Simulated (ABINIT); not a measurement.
**SbSI (Pna2_1): changed settings of a GW run in ABINIT**

A base run on SbSI (Pna2_1), then changed inputs.

Method: LDA and many-body steps on it, plane waves, in ABINIT 10.8.3.

## 1. Set-up

Symmetry: Pna2_1, No. 33, orthorhombic system. The conventional cell has a = 9.151 Å, b = 10.703 Å, c = 4.143 Å, α = 90.00°, β = 90.00°, γ = 90.00°. Nearest to Sb lie 3 S at 2.49 to 2.78 Å and 2 I at 3.07 to 3.18 Å. Nearest to S lie 3 Sb at 2.49 to 2.78 Å. Nearest to I lie 2 Sb at 3.07 to 3.18 Å. Farther neighbours and most contacts between anions are not listed.

The cell and positions are those that the Materials Project relaxed with its own functionals (PBE, PBE+U or r2SCAN), kept fixed. Spin-orbit coupling is left out unless a step names it.

## 2. Screening, 1×1×2 mesh, 167 bands, screening to 76.2 eV

This step: ABINIT 10.8.3; RPA screening on LDA, plane waves, norm-conserving pseudopotentials.

The RPA dielectric matrix is built and inverted for each q.

run.abi reads:

```
acell 3*1.0 Angstrom
rprim 
  9.150549000000 0.000000000000 0.000000000000
  0.000000000000 10.702902000000 0.000000000000
  0.000000000000 0.000000000000 4.143220000000
ntypat 3
znucl 51 16 53
natom 12
typat 1 1 1 1 2 2 2 2 3 3 3 3
xred 
  0.604376000000 0.377816000000 0.281016000000
  0.395624000000 0.622184000000 0.781016000000
  0.895624000000 0.877816000000 0.781016000000
  0.104376000000 0.122184000000 0.281016000000
  0.350023000000 0.459803000000 0.267326000000
  0.649977000000 0.540197000000 0.767326000000
  0.149977000000 0.959803000000 0.767326000000
  0.850023000000 0.040197000000 0.267326000000
  0.009848000000 0.682230000000 0.260958000000
  0.990152000000 0.317770000000 0.760958000000
  0.490152000000 0.182230000000 0.760958000000
  0.509848000000 0.817770000000 0.260958000000
pp_dirpath "pseudos"
pseudos "Sb.upf, S.upf, I.upf"
ecut 36
ngkpt 1 1 2
nshiftk 1
shiftk 0 0 0
kptopt 1
chksymbreak 0
istwfk *1
occopt 1
irdwfk 1
optdriver 3
nband 167
ecuteps 2.8
inclvkb 2
awtr 1
symchi 1
indata_prefix "in"
outdata_prefix "out"
tmpdata_prefix "tmp"
```

Run with:

```
OMP_NUM_THREADS=1 mpirun -n 4 abinit run.abi > log
```

The program printed:

```text
.Version 10.8.3 of ABINIT. v10.8.2 released Aug 2026.

 Symmetries : space group Pn a 2_1 (# 33); Bravais oP (primitive ortho.)
[... echo of the input left out ...]
== DATASET  1 ==================================================================
-   mpi_nproc: 4, omp_nthreads: 1 (-1 if OMP is not activated)

--- !DatasetInfo
iteration_state: {dtset: 1, }
dimensions: {natom: 12, nkpt: 2, mband: 167, nsppol: 1, nspinor: 1, nspden: 1, mpw: 28301, }
cutoff_energies: {ecut:  36.0, pawecutdg:  -1.0, }
electrons: {nelect:   1.12000000E+02, charge:   0.00000000E+00, occopt:   1.00000000E+00, tsmear:   1.00000000E-02, }

 SCREENING: Calculation of the susceptibility and dielectric matrices

 Based on a program developped by R.W. Godby, V. Olevano, G. Onida, and L. Reining.
 Incorporated in ABINIT by V. Olevano, G.-M. Rignanese, and M. Torrent.
.Using double precision arithmetic ; gwpc =  8

[... cell and pseudopotentials left out ...]
--------------------------------------------------------------------------------

 ==== K-mesh for the wavefunctions ====
 Number of points in the irreducible wedge :     2
[... list of points left out ...]
 Together with  4 symmetry operations and time-reversal symmetry
 yields     2 points in the full Brillouin Zone.

 ==== Q-mesh for the screening function ====
 Number of points in the irreducible wedge :     2
[... list of points left out ...]
 Together with  4 symmetry operations and time-reversal symmetry
 yields     2 points in the full Brillouin Zone.

 setmesh: FFT mesh size selected  =    64x   72x   30
          total number of points  =       138240

 vcoul_init : cutoff-mode = AUXILIARY_FUNCTION
 q-points for optical limit:   1
     1)      0.000010    0.000020    0.000030

- screening: taking advantage of time-reversal symmetry
- Maximum band index for partially occupied states nbvw = 56
- Remaining bands to be divided among processors   nbcw = 111
- Number of bands treated by each node ~27

 Number of electrons calculated from density =  112.0000; Expected =  112.0000
 average of density, n =  0.040901
 r_s =    1.8005
 omega_plasma =   19.5085 [eV]

 calculating chi0 at frequencies [eV] :
  1    0.000000E+00    0.000000E+00
  2    0.000000E+00    1.950846E+01

--------------------------------------------------------------------------------
  q-point number  1        q = ( 0.000000, 0.000000, 0.000000) [r.l.u.]
--------------------------------------------------------------------------------
[... chi0 elements left out ...]
 For q-point:  0.000010 0.000020 0.000030
  dielectric constant =  10.1466
  dielectric constant without local fields =  11.9185

  Average fulfillment of the sum rule on Im[epsilon] for q-point    1 :     50.63  [%]
[... wings left out ...]
  q-point number  2        q = ( 0.000000, 0.000000, 0.500000) [r.l.u.]
--------------------------------------------------------------------------------
[... chi0 elements left out ...]
  Average fulfillment of the sum rule on Im[epsilon] for q-point    2 :     48.86  [%]

== END DATASET(S) ==============================================================
================================================================================

 -outvars: echo values of variables after computation  --------
           etotal      0.0000000000E+00
            nband         167
             nkpt           2
          spgroup          33
 [... the other variables as echoed above ...]

 Calculation completed.
```

The job ended after 2.8 min (4 MPI ranks of Arm Neoverse V1, shared host; peak memory 3.6 GiB; 11 min of CPU time).

Numbers from this step:

```
ε∞ with local fields, on this mesh, along the program's q direction : 10.15
the same without local fields                                       : 11.92
plasma frequency                                                    : 19.51 eV
plane waves in the screening matrix                                 : 615
```

Local fields lower ε∞ by 15 %. On a Γ-centred mesh this coarse the value itself is usually too large, while a short band sum pulls it down.

## 3. Base

The self-energy is evaluated for the states that the input lists, and the levels follow from it, in one-shot runs by the linearised quasiparticle equation.

This step: G0W0 on LDA, plane waves, norm-conserving pseudopotentials.

run.abi: that of step 2 with these lines changed.

```diff
@@ -33,8 +33,15 @@
 irdwfk 1
-optdriver 3
+optdriver 4
 nband 167
+gwcalctyp 0
+ecutsigx 36
+symsigma 1
+nkptgw 1
+kptgw 
+  0.0000000000 0.0000000000 0.0000000000
+bdgw 
+  55 58
 ecuteps 2.8
-inclvkb 2
-awtr 1
-symchi 1
+irdscr 1
+ppmodel 1
 indata_prefix "in"
```

The program printed:

```text
.Version 10.8.3 of ABINIT. v10.8.2 released Aug 2026.

 Symmetries : space group Pn a 2_1 (# 33); Bravais oP (primitive ortho.)
[... echo of the input left out ...]
== DATASET  1 ==================================================================
-   mpi_nproc: 4, omp_nthreads: 1 (-1 if OMP is not activated)

--- !DatasetInfo
iteration_state: {dtset: 1, }
dimensions: {natom: 12, nkpt: 2, mband: 167, nsppol: 1, nspinor: 1, nspden: 1, mpw: 28301, }
cutoff_energies: {ecut:  36.0, pawecutdg:  -1.0, }
electrons: {nelect:   1.12000000E+02, charge:   0.00000000E+00, occopt:   1.00000000E+00, tsmear:   1.00000000E-02, }

 SIGMA: Calculation of the GW corrections

 Based on a program developped by R.W. Godby, V. Olevano, G. Onida, and L. Reining.
 Incorporated in ABINIT by V. Olevano, G.-M. Rignanese, and M. Torrent.
.Using double precision arithmetic ; gwpc =  8

[... cell and pseudopotentials left out ...]
--------------------------------------------------------------------------------

 ==== K-mesh for the wavefunctions ====
 Number of points in the irreducible wedge :     2
[... list of points left out ...]
 Together with  4 symmetry operations and time-reversal symmetry
 yields     2 points in the full Brillouin Zone.

 ==== Q-mesh for screening function ====
 Number of points in the irreducible wedge :     2
[... list of points left out ...]
 Together with  4 symmetry operations and time-reversal symmetry
 yields     2 points in the full Brillouin Zone.

 vcoul_init : cutoff-mode = AUXILIARY_FUNCTION
 q-points for optical limit:   1
     1)      0.000010    0.000020    0.000030
 setmesh: FFT mesh size selected  =   100x  120x   48
          total number of points  =       576000

 Number of electrons calculated from density =  112.0000; Expected =  112.0000
 average of density, n =  0.040901
 r_s =    1.8005
 omega_plasma =   19.5085 [eV]

 === KS Band Gaps ===
  >>>> For spin  1
   Minimum direct gap =   1.9711 [eV], located at k-point      :   0.0000  0.0000  0.0000
   Fundamental gap    =   1.9711 [eV], Top of valence bands at :   0.0000  0.0000  0.0000
                                       Bottom of conduction at :   0.0000  0.0000  0.0000
 SIGMA fundamental parameters:
 PLASMON POLE MODEL  1
 number of plane-waves for SigmaX                28301
 number of plane-waves for SigmaC and W            615
 number of plane-waves for wavefunctions         28301
 number of bands                                   167
 number of independent spin polarizations            1
 number of spinorial components                      1
 number of k-points in IBZ                           2
 number of q-points in IBZ                           2
 number of symmetry operations                       4
 number of k-points in BZ                            2
 number of q-points in BZ                            2
 number of frequencies for dSigma/dE                 9
 frequency step for dSigma/dE [eV]                0.25
 number of omega for Sigma on real axis              0
 max omega for Sigma on real axis  [eV]           0.00
 zcut for avoiding poles [eV]                     0.10

 EPSILON^-1 parameters (SCR file):
 dimension of the eps^-1 matrix on file            615
 dimension of the eps^-1 matrix used               615
 number of plane-waves for wavefunctions         28301
 number of bands                                   167
 number of q-points in IBZ                           2
 number of frequencies                               2
 number of real frequencies                          1
 number of imag frequencies                          1

 matrix elements of self-energy operator (all in [eV])

 Perturbative Calculation

--- !SelfEnergy_ee
iteration_state: {dtset: 1, }
kpoint     : [   0.000,    0.000,    0.000, ]
spin       : 1
KS_gap     :    1.971
QP_gap     :    2.639
Delta_QP_KS:    0.668
data: !SigmaeeData |
     Band     E0 <VxcDFT>   SigX SigC(E0)      Z dSigC/dE  Sig(E)    E-E0       E
       55   1.783 -11.794 -14.944   2.996   0.757  -0.321 -11.911  -0.117   1.667
       56   1.954 -12.195 -15.121   2.905   0.754  -0.326 -12.211  -0.016   1.938
       57   3.925 -11.184  -7.578  -2.761   0.772  -0.296 -10.532   0.652   4.577
       58   3.953 -11.039  -7.632  -2.584   0.775  -0.290 -10.401   0.638   4.592

== END DATASET(S) ==============================================================
================================================================================

 -outvars: echo values of variables after computation  --------
           etotal      0.0000000000E+00
            nband         167
             nkpt           2
          spgroup          33
 [... the other variables as echoed above ...]

 Calculation completed.
```

Elapsed: 13 s, on 4 MPI ranks; peak memory 1.7 GiB.

Numbers from this step:

```
G0W0 gap on the points computed              : 2.639 eV
starting gap on the mesh                     : 1.971 eV
k of the valence top                         : 0, 0, 0
k of the conduction bottom                   : 0, 0, 0
Z at the valence top                         : 0.754
Z at the conduction bottom                   : 0.772
least direct G0W0 gap on the computed points : 2.639 eV
```

The gap on the mesh goes from 1.97 eV to 2.64 eV, a correction of +0.67 eV.

## 4. Broadening of the poles

run.abi: that of step 3 with these lines changed.

```diff
@@ -46,2 +46,3 @@
 ppmodel 1
+zcut 1.0 eV
 indata_prefix "in"
```

The program printed:

```text
.Version 10.8.3 of ABINIT. v10.8.2 released Aug 2026.

 Symmetries : space group Pn a 2_1 (# 33); Bravais oP (primitive ortho.)
[... echo of the input left out ...]
== DATASET  1 ==================================================================
-   mpi_nproc: 4, omp_nthreads: 1 (-1 if OMP is not activated)

--- !DatasetInfo
iteration_state: {dtset: 1, }
dimensions: {natom: 12, nkpt: 2, mband: 167, nsppol: 1, nspinor: 1, nspden: 1, mpw: 28301, }
cutoff_energies: {ecut:  36.0, pawecutdg:  -1.0, }
electrons: {nelect:   1.12000000E+02, charge:   0.00000000E+00, occopt:   1.00000000E+00, tsmear:   1.00000000E-02, }

 SIGMA: Calculation of the GW corrections

 Based on a program developped by R.W. Godby, V. Olevano, G. Onida, and L. Reining.
 Incorporated in ABINIT by V. Olevano, G.-M. Rignanese, and M. Torrent.
.Using double precision arithmetic ; gwpc =  8

[... cell and pseudopotentials left out ...]
--------------------------------------------------------------------------------

 ==== K-mesh for the wavefunctions ====
 Number of points in the irreducible wedge :     2
[... list of points left out ...]
 Together with  4 symmetry operations and time-reversal symmetry
 yields     2 points in the full Brillouin Zone.

 ==== Q-mesh for screening function ====
 Number of points in the irreducible wedge :     2
[... list of points left out ...]
 Together with  4 symmetry operations and time-reversal symmetry
 yields     2 points in the full Brillouin Zone.

 vcoul_init : cutoff-mode = AUXILIARY_FUNCTION
 q-points for optical limit:   1
     1)      0.000010    0.000020    0.000030
 setmesh: FFT mesh size selected  =   100x  120x   48
          total number of points  =       576000

 Number of electrons calculated from density =  112.0000; Expected =  112.0000
[...]
number of k-points in IBZ                           2
 number of q-points in IBZ                           2
 number of symmetry operations                       4
 number of k-points in BZ                            2
 number of q-points in BZ                            2
 number of frequencies for dSigma/dE                 9
 frequency step for dSigma/dE [eV]                0.25
 number of omega for Sigma on real axis              0
 max omega for Sigma on real axis  [eV]           0.00
 zcut for avoiding poles [eV]                     1.00

 EPSILON^-1 parameters (SCR file):
 dimension of the eps^-1 matrix on file            615
 dimension of the eps^-1 matrix used               615
 number of plane-waves for wavefunctions         28301
 number of bands                                   167
 number of q-points in IBZ                           2
 number of frequencies                               2
 number of real frequencies                          1
 number of imag frequencies                          1

 matrix elements of self-energy operator (all in [eV])

 Perturbative Calculation

--- !SelfEnergy_ee
iteration_state: {dtset: 1, }
kpoint     : [   0.000,    0.000,    0.000, ]
spin       : 1
KS_gap     :    1.971
QP_gap     :    2.639
Delta_QP_KS:    0.668
data: !SigmaeeData |
     Band     E0 <VxcDFT>   SigX SigC(E0)      Z dSigC/dE  Sig(E)    E-E0       E
       55   1.783 -11.794 -14.944   2.996   0.757  -0.321 -11.911  -0.117   1.667
       56   1.954 -12.195 -15.121   2.905   0.754  -0.326 -12.211  -0.016   1.938
       57   3.925 -11.184  -7.578  -2.761   0.772  -0.296 -10.532   0.652   4.577
       58   3.953 -11.039  -7.632  -2.584   0.775  -0.290 -10.401   0.638   4.592

== END DATASET(S) ==============================================================
================================================================================

 -outvars: echo values of variables after computation  --------
           etotal      0.0000000000E+00
            nband         167
             nkpt           2
          spgroup          33
 [... the other variables as echoed above ...]

 Calculation completed.
```

Run time: 13 s. Hardware: 4 MPI ranks; peak memory 1.7 GiB.

Numbers from this step:

```yaml
g0w0_gap_on_the_points_computed: 2.639 eV
starting_gap_on_the_mesh: 1.971 eV
k_of_the_valence_top: 0, 0, 0
k_of_the_conduction_bottom: 0, 0, 0
z_at_the_valence_top: 0.754
z_at_the_conduction_bottom: 0.772
least_direct_g0w0_gap_on_the_computed_points: 2.639 eV
```

Against G0W0 in ABINIT (1×1×2 mesh, 167 bands, screening to 76.2 eV, Godby-Needs plasmon pole), the gap moves by +0.000 eV.

## 5. No symmetry in the self-energy

run.abi: that of step 4 with these lines changed.

```diff
@@ -37,3 +37,3 @@
 ecutsigx 36
-symsigma 1
+symsigma 0
 nkptgw 1
@@ -46,3 +46,2 @@
 ppmodel 1
-zcut 1.0 eV
 indata_prefix "in"
```

The program printed:

```text
.Version 10.8.3 of ABINIT. v10.8.2 released Aug 2026.

 Symmetries : space group Pn a 2_1 (# 33); Bravais oP (primitive ortho.)
[... echo of the input left out ...]
== DATASET  1 ==================================================================
-   mpi_nproc: 4, omp_nthreads: 1 (-1 if OMP is not activated)

--- !DatasetInfo
iteration_state: {dtset: 1, }
dimensions: {natom: 12, nkpt: 2, mband: 167, nsppol: 1, nspinor: 1, nspden: 1, mpw: 28301, }
cutoff_energies: {ecut:  36.0, pawecutdg:  -1.0, }
[...]
56   1.954 -12.195 -15.121   2.905   0.754  -0.326 -12.211  -0.016   1.938
       57   3.925 -11.184  -7.578  -2.761   0.772  -0.296 -10.532   0.652   4.577
       58   3.953 -11.039  -7.632  -2.584   0.775  -0.290 -10.401   0.638   4.592

== END DATASET(S) ==============================================================
================================================================================

 -outvars: echo values of variables after computation  --------
           etotal      0.0000000000E+00
            nband         167
             nkpt           2
          spgroup          33
 [... the other variables as echoed above ...]

 Calculation completed.
```

The job ended after 13 s (4 MPI ranks; peak memory 1.7 GiB; 53 s of CPU time).

Numbers from this step:

* G0W0 gap on the points computed: 2.639 eV
* starting gap on the mesh: 1.971 eV
* k of the valence top: 0, 0, 0
* k of the conduction bottom: 0, 0, 0
* least direct G0W0 gap on the computed points: 2.639 eV

Against G0W0 in ABINIT (1×1×2 mesh, 167 bands, screening to 76.2 eV, Godby-Needs plasmon pole), the gap moves by +0.000 eV.

(Part 1 of 2 ends here.)

[Paths, hosts, dates, memory and timing lines, banners, echoed tables and standing remarks are left out of the program output.]

[Logs are printed without paths, hosts, clocks, repeated set-up lines and the standing remarks that a program may print on its own settings, such as how far it seeks lower states.]

[Runs of the session that timed out or met a known fault of the program may be left out.]

[Hosts, paths, dates, database ids (printed as entryN), source tags and the programs' standing remarks are cut or masked in the printed files.]

[G0W0 gaps are taken among the corrected bands and points alone; a level outside them can change the order at an edge.]

[Where the unnamed code stands beside ABINIT at settings called matched, ABINIT's density can come from a denser mesh and the files from another edition; pairs whose starting gaps differed by over 0.03 eV were left out, so agreement reads better than it is.]
